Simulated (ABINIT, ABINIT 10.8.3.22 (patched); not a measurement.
# CaS (Oldhamite): RPA correlation energy against the basis

How does the RPA correlation energy of CaS (Oldhamite) approach its basis limit?

Program: ABINIT 10.8.3.22 (patched build). Level of theory: LDA and many-body steps on it, plane waves. Results are calculated unless marked as measured.

The database entry behind the starting cell differs from later determinations by our own check (0.1 to 0.3 % short, probably kX units), so it need not match the best structure at ambient conditions.

### 1. Set-up

Symmetry: Fm-3m, No. 225, cubic system. The conventional cell has a = 5.686 Å, b = 5.686 Å, c = 5.686 Å, α = 90.00°, β = 90.00°, γ = 90.00°. Ca has 6 S at 2.84 Å nearest. S has 6 Ca at 2.84 Å nearest. Farther neighbours and most contacts between anions are not listed.

Coordinates:

```cif
data_structure
_symmetry_space_group_name_H-M 'Fm-3m'
_symmetry_Int_Tables_number 225
_cell_length_a 5.6860
_cell_length_b 5.6860
_cell_length_c 5.6860
_cell_angle_alpha 90.000
_cell_angle_beta 90.000
_cell_angle_gamma 90.000
_cell_volume 183.83
loop_
_atom_site_label
_atom_site_type_symbol
_atom_site_symmetry_multiplicity
_atom_site_Wyckoff_symbol
_atom_site_fract_x
_atom_site_fract_y
_atom_site_fract_z
_atom_site_occupancy
Ca1 Ca 4 a 0.00000 0.00000 0.00000 1
S1 S 4 b 0.50000 0.00000 0.00000 1
```

The cell and positions come from the Crystallography Open Database and are kept as given unless a step says otherwise.

### 2. Empty states on the mesh, 4×4×4 mesh, 217 bands

This step: ABINIT 10.8.3.22 (patched build); DFT, LDA, plane waves, norm-conserving pseudopotentials.

The sums over transitions need many empty states on a uniform mesh; this step solves for them.

run.abi reads:

```
acell 3*1.0 Angstrom
rprim 
  -0.000000000000 2.843000000000 2.843000000000
  2.843000000000 -0.000000000000 2.843000000000
  2.843000000000 2.843000000000 -0.000000000000
ntypat 2
znucl 20 16
natom 2
typat 1 2
xred 
  0.000000000000 0.000000000000 0.000000000000
  0.500000000000 0.500000000000 0.500000000000
pp_dirpath "pseudos"
pseudos "Ca.upf, S.upf"
ecut 30
ngkpt 4 4 4
nshiftk 1
shiftk 0 0 0
kptopt 1
chksymbreak 0
iscf -2
irdden 1
istwfk *1
nband 217
nbdbuf 18
tolwfr 1e-09
nstep 60
prtvol 0
indata_prefix "in"
outdata_prefix "out"
tmpdata_prefix "tmp"
```

Started as:

```console
$ abinit run.abi > log
```

Numbers of over 12 decimals in the logs are rounded to 6 here.

The log of the run:

```text
.Version 10.8.3.22 of ABINIT. v10.8.2 released Aug 2026.

 Symmetries : space group Fm -3 m (#225); Bravais cF (face-center cubic)
[... echo of the input left out ...]
== DATASET  1 ==================================================================
-   mpi_nproc: 1, omp_nthreads: -1 (-1 if OMP is not activated)

--- !DatasetInfo
iteration_state: {dtset: 1, }
dimensions: {natom: 2, nkpt: 8, mband: 217, nsppol: 1, nspinor: 1, nspden: 1, mpw: 2468, }
cutoff_energies: {ecut:  30.0, pawecutdg:  -1.0, }
electrons: {nelect:   1.60000000E+01, charge:   0.00000000E+00, occopt:   1.00000000E+00, tsmear:   1.00000000E-02, }

 Real(R)+Recip(G) space primitive vectors, cartesian coordinates (Bohr,Bohr^-1):
 R(1)=  0.0000000  5.3724914  5.3724914  G(1)= -0.0930667  0.0930667  0.0930667
 R(2)=  5.3724914  0.0000000  5.3724914  G(2)=  0.0930667 -0.0930667  0.0930667
 R(3)=  5.3724914  5.3724914  0.0000000  G(3)=  0.0930667  0.0930667 -0.0930667
 Unit cell volume ucvol=  3.1013957E+02 bohr^3
 Angles (23,13,12)=  6.00000000E+01  6.00000000E+01  6.00000000E+01 degrees

 getcut: wavevector=  0.0000  0.0000  0.0000  ngfft=  40  40  40
         ecut(hartree)=     30.000   => boxcut(ratio)=   2.13522

--- Pseudopotential description ------------------------------------------------
- Ca Generated using ONCVPSP code by D. R. Hamann
- 20.00000  10.00000  180309                  znucl, zion, pspdat
12 -1012 2 -1 1724                            pspcod,pspxc,lmax,lloc,mmax
     nproj     2     2     2
  pspatm : epsatm=   12.51424511
         --- l  ekb(1:nproj) -->
             0   10.026170    0.975458
             1    2.942990    0.445396
             2   -3.490458   -1.115963
 pspatm: atomic psp has been read  and splines computed

- S Generated using ONCVPSP code by D. R. Hamann
- 16.00000   6.00000  180309                  znucl, zion, pspdat
12 -1012 2 -1 1132                            pspcod,pspxc,lmax,lloc,mmax
     nproj     2     2     2
  pspatm : epsatm=    8.64647033
         --- l  ekb(1:nproj) -->
[...]
pspatm: atomic psp has been read  and splines computed

--------------------------------------------------------------------------------

================================================================================
 prteigrs : about to open file out_EIG
 Non-SCF case, kpt    1 (  0.00000  0.00000  0.00000), residuals and eigenvalues=
  1.03E-10  2.84E-11  3.90E-11  1.96E-10  2.08E-10  1.28E-10  1.55E-10  2.97E-10
  3.62E-10  2.77E-10  4.93E-10  9.50E-10  3.60E-11  7.44E-10  6.85E-10  1.09E-10
  4.49E-10  7.86E-10  5.62E-11  5.52E-11  1.83E-10  2.78E-10  5.77E-10  2.88E-10
[...]
1.70E-03
 -1.2798E+00 -5.8954E-01 -5.8954E-01 -5.8954E-01 -2.6881E-01  1.4713E-01
  1.4713E-01  1.4713E-01  2.9054E-01  2.9281E-01  2.9281E-01  2.9281E-01
  3.1628E-01  3.1628E-01  5.3827E-01  6.2585E-01  6.2585E-01  6.2585E-01
[...]
5.5881E+00  5.5881E+00  5.5881E+00  5.5936E+00  5.5936E+00  5.6585E+00
  5.6807E+00  5.6807E+00  5.6815E+00  5.7018E+00  5.7070E+00  5.7072E+00
  5.7274E+00
 prteigrs : prtvol=0 or 1, do not print more k-points.

--- !ResultsGS
iteration_state: {dtset: 1, }
comment   : Summary of ground state results
lattice_vectors:
- [ -0.0000000,   5.3724914,   5.3724914, ]
- [  5.3724914,  -0.0000000,   5.3724914, ]
- [  5.3724914,   5.3724914,  -0.0000000, ]
lattice_lengths: [   7.59785,    7.59785,    7.59785, ]
lattice_angles: [ 60.000,  60.000,  60.000, ] # degrees, (23, 13, 12)
lattice_volume:   3.1013957E+02
convergence: {deltae:  0.000E+00, res2:  0.000E+00, residm:  9.928E-10, diffor:  0.000E+00, }
etotal    :  -4.98985198E+01
entropy   :   0.00000000E+00
fermie    :   1.47128913E-01
cartesian_stress_tensor: null
pressure_GPa: null
xred      :
- [  0.0000E+00,   0.0000E+00,   0.0000E+00, Ca]
- [  5.0000E-01,   5.0000E-01,   5.0000E-01,  S]
cartesian_forces: null
force_length_stats: {min: null, max: null, mean: null, }

 Integrated electronic density in atomic spheres:
 ------------------------------------------------
 Atom  Sphere_radius  Integrated_density
[...]
================================================================================

 ----iterations are completed or convergence reached----

 Mean square residual over all n,k,spin=   37.457E-11; max=  99.284E-11
 reduced coordinates (array xred) for    2 atoms
       0.000000000000      0.000000000000      0.000000000000
       0.500000000000      0.500000000000      0.500000000000

 cartesian coordinates (angstrom) at end:
    1      0.000000     0.000000     0.000000
    2      2.843000     2.843000     2.843000
 length scales=  1.889726125908  1.889726125908  1.889726125908 bohr
              =  1.000000000000  1.000000000000  1.000000000000 angstroms
 prteigrs : about to open file out_EIG
 Eigenvalues (hartree) for nkpt=   8  k points:
 kpt#   1, nband=217, wtk=  0.01563, kpt=  0.0000  0.0000  0.0000 (reduced coord)
[...]
5.49248    5.57588    5.57588    5.57588    5.58814    5.58814    5.58815    5.59361
   5.59361    5.65853    5.68070    5.68072    5.68148    5.70175    5.70696    5.70719
   5.72745
 prteigrs : prtvol=0 or 1, do not print more k-points.

== END DATASET(S) ==============================================================
================================================================================

 -outvars: echo values of variables after computation  --------
            nband         217
             nkpt           8
          spgroup         225
 [... the other variables as echoed above ...]

 Calculation completed.
```

The job ended after 3.3 min (1 MPI rank of Arm Neoverse V1, shared host; peak memory 0.13 GiB).

This step gave:

```yaml
gap: 2.141 eV
k_of_the_valence_top: 0, 0, 0
k_of_the_conduction_bottom: 0.5, 0.5, 0
least_direct_gap: 2.965 eV
k_points_computed: 8
lowest_point_of_the_top_converged_band_above_the_valence_top: 136.0485 eV
```

On this mesh the gap is 2.141 eV.

The density comes from a self-consistent run that is not shown.

### 3. RPA energy: 4×4×4 mesh, 39 bands, screening to 54.4 eV

The RPA dielectric matrix is built and inverted for each q.

This step: RPA screening on LDA, plane waves, norm-conserving pseudopotentials.

run.abi: that of step 2 with these lines changed.

```diff
@@ -20,10 +20,15 @@
 chksymbreak 0
-iscf -2
-irdden 1
 istwfk *1
-nband 217
-nbdbuf 18
-tolwfr 1e-09
-nstep 60
-prtvol 0
+occopt 1
+irdwfk 1
+optdriver 3
+nband 39
+ecuteps 2
+inclvkb 2
+awtr 1
+symchi 1
+gwcalctyp 1
+nfreqre 0
+nfreqim 8
+gwrpacorr 1
 indata_prefix "in"
```

Started as:

```console
$ abinit run.abi > log
```

The log of the run:

```text
.Version 10.8.3.22 of ABINIT. v10.8.2 released Aug 2026.

 Symmetries : space group Fm -3 m (#225); Bravais cF (face-center cubic)
[... echo of the input left out ...]
== DATASET  1 ==================================================================
-   mpi_nproc: 1, omp_nthreads: -1 (-1 if OMP is not activated)

--- !DatasetInfo
iteration_state: {dtset: 1, }
dimensions: {natom: 2, nkpt: 8, mband: 39, nsppol: 1, nspinor: 1, nspden: 1, mpw: 2468, }
cutoff_energies: {ecut:  30.0, pawecutdg:  -1.0, }
electrons: {nelect:   1.60000000E+01, charge:   0.00000000E+00, occopt:   1.00000000E+00, tsmear:   1.00000000E-02, }

 SCREENING: Calculation of the susceptibility and dielectric matrices

 Based on a program developped by R.W. Godby, V. Olevano, G. Onida, and L. Reining.
 Incorporated in ABINIT by V. Olevano, G.-M. Rignanese, and M. Torrent.
.Using double precision arithmetic ; gwpc =  8

[... cell and pseudopotentials left out ...]
--------------------------------------------------------------------------------

 ==== K-mesh for the wavefunctions ====
 Number of points in the irreducible wedge :     8
[... list of points left out ...]
 Together with 48 symmetry operations and time-reversal symmetry
 yields    64 points in the full Brillouin Zone.

 ==== Q-mesh for the screening function ====
 Number of points in the irreducible wedge :     8
[... list of points left out ...]
 Together with 48 symmetry operations and time-reversal symmetry
 yields    64 points in the full Brillouin Zone.

 setmesh: FFT mesh size selected  =    24x   24x   24
          total number of points  =        13824

 vcoul_init : cutoff-mode = AUXILIARY_FUNCTION
 q-points for optical limit:   1
     1)      0.000010    0.000020    0.000030

- screening: taking advantage of time-reversal symmetry
- Maximum band index for partially occupied states nbvw = 8
- Remaining bands to be divided among processors   nbcw = 31
- Number of bands treated by each node ~31

 Number of electrons calculated from density =   16.0000; Expected =   16.0000
 average of density, n =  0.051590
 r_s =    1.6664
 omega_plasma =   21.9097 [eV]

 calculating chi0 at frequencies [eV] :
  1    0.000000E+00    0.000000E+00
  2    0.000000E+00    1.343289E+03
  3    0.000000E+00    2.404413E+02
[...]
8    0.000000E+00    3.079585E+00
  9    0.000000E+00    5.512287E-01

--------------------------------------------------------------------------------
  q-point number  1        q = ( 0.000000, 0.000000, 0.000000) [r.l.u.]
--------------------------------------------------------------------------------
[... chi0 elements left out ...]
  [... further frequencies ...]

 For q-point:  0.000010 0.000020 0.000030
  dielectric constant =   5.4299
  dielectric constant without local fields =   6.3208

  Average fulfillment of the sum rule on Im[epsilon] for q-point    1 :     53.48  [%]
[... wings left out ...]
  q-point number  2        q = ( 0.250000, 0.000000, 0.000000) [r.l.u.]
--------------------------------------------------------------------------------
[... chi0 elements left out ...]
  [... further frequencies ...]

  Average fulfillment of the sum rule on Im[epsilon] for q-point    2 :     69.89  [%]

 [... 6 further q-points ...]
```

Elapsed: 12 s, on 1 MPI rank; peak memory 0.15 GiB.

Numbers from this step:

```
ε∞ with local fields, on this mesh, along the program's q direction : 5.430
the same without local fields                                       : 6.321
plasma frequency                                                    : 21.91 eV
plane waves in the screening matrix                                 : 51
RPA correlation energy                                              : -11.36 eV
```

Local fields lower ε∞ by 14 %. On a Γ-centred mesh this coarse the value itself is usually too large, while a short band sum pulls it down.

### 4. RPA energy: 4×4×4 mesh, 75 bands, screening to 89.8 eV

run.abi: that of step 3 with these lines changed.

```diff
@@ -24,4 +24,4 @@
 optdriver 3
-nband 39
-ecuteps 2
+nband 75
+ecuteps 3.3
 inclvkb 2
```

Started as:

```console
$ abinit run.abi > log
```

The log of the run:

```text
.Version 10.8.3.22 of ABINIT. v10.8.2 released Aug 2026.

 Symmetries : space group Fm -3 m (#225); Bravais cF (face-center cubic)
[... echo of the input left out ...]
== DATASET  1 ==================================================================
-   mpi_nproc: 1, omp_nthreads: -1 (-1 if OMP is not activated)

--- !DatasetInfo
iteration_state: {dtset: 1, }
dimensions: {natom: 2, nkpt: 8, mband: 75, nsppol: 1, nspinor: 1, nspden: 1, mpw: 2468, }
cutoff_energies: {ecut:  30.0, pawecutdg:  -1.0, }
electrons: {nelect:   1.60000000E+01, charge:   0.00000000E+00, occopt:   1.00000000E+00, tsmear:   1.00000000E-02, }

 SCREENING: Calculation of the susceptibility and dielectric matrices

 Based on a program developped by R.W. Godby, V. Olevano, G. Onida, and L. Reining.
 Incorporated in ABINIT by V. Olevano, G.-M. Rignanese, and M. Torrent.
.Using double precision arithmetic ; gwpc =  8

[... cell and pseudopotentials left out ...]
--------------------------------------------------------------------------------

 ==== K-mesh for the wavefunctions ====
 Number of points in the irreducible wedge :     8
[...]
- Number of bands treated by each node ~67

 Number of electrons calculated from density =   16.0000; Expected =   16.0000
 average of density, n =  0.051590
 r_s =    1.6664
 omega_plasma =   21.9097 [eV]

 calculating chi0 at frequencies [eV] :
  1    0.000000E+00    0.000000E+00
  2    0.000000E+00    1.343289E+03
  3    0.000000E+00    2.404413E+02
[...]
8    0.000000E+00    3.079585E+00
  9    0.000000E+00    5.512287E-01

--------------------------------------------------------------------------------
  q-point number  1        q = ( 0.000000, 0.000000, 0.000000) [r.l.u.]
--------------------------------------------------------------------------------
[... chi0 elements left out ...]
  [... further frequencies ...]

 For q-point:  0.000010 0.000020 0.000030
  dielectric constant =   5.4259
  dielectric constant without local fields =   6.3251

  Average fulfillment of the sum rule on Im[epsilon] for q-point    1 :     68.88  [%]
[... wings left out ...]
  q-point number  2        q = ( 0.250000, 0.000000, 0.000000) [r.l.u.]
--------------------------------------------------------------------------------
[... chi0 elements left out ...]
  [... further frequencies ...]

  Average fulfillment of the sum rule on Im[epsilon] for q-point    2 :     76.99  [%]

 [... 6 further q-points ...]
```

Wall time 33 s (1 MPI rank); peak memory 0.23 GiB.

Numbers from this step:

| Property | Result |
| --- | --- |
| ε∞ with local fields, on this mesh, along the program's q direction | 5.426 |
| the same without local fields | 6.325 |
| plasma frequency | 21.91 eV |
| plane waves in the screening matrix | 89 |
| RPA correlation energy | -15.30 eV |

[end of part 1 of 2]

[Paths, hosts, dates, memory and timing lines, banners, echoed tables and standing remarks are left out of the program output.]

[Logs are printed without paths, hosts, clocks, repeated set-up lines and the standing remarks that a program may print on its own settings, such as how far it seeks lower states.]

[Runs of the session that timed out or met a known fault of the program may be left out.]

[Hosts, paths, dates, database ids (printed as entryN), source tags and the programs' standing remarks are cut or masked in the printed files.]

[G0W0 gaps are taken among the corrected bands and points alone; a level outside them can change the order at an edge.]

[Where the unnamed code stands beside ABINIT at settings called matched, ABINIT's density can come from a denser mesh and the files from another edition; pairs whose starting gaps differed by over 0.03 eV were left out, so agreement reads better than it is.]
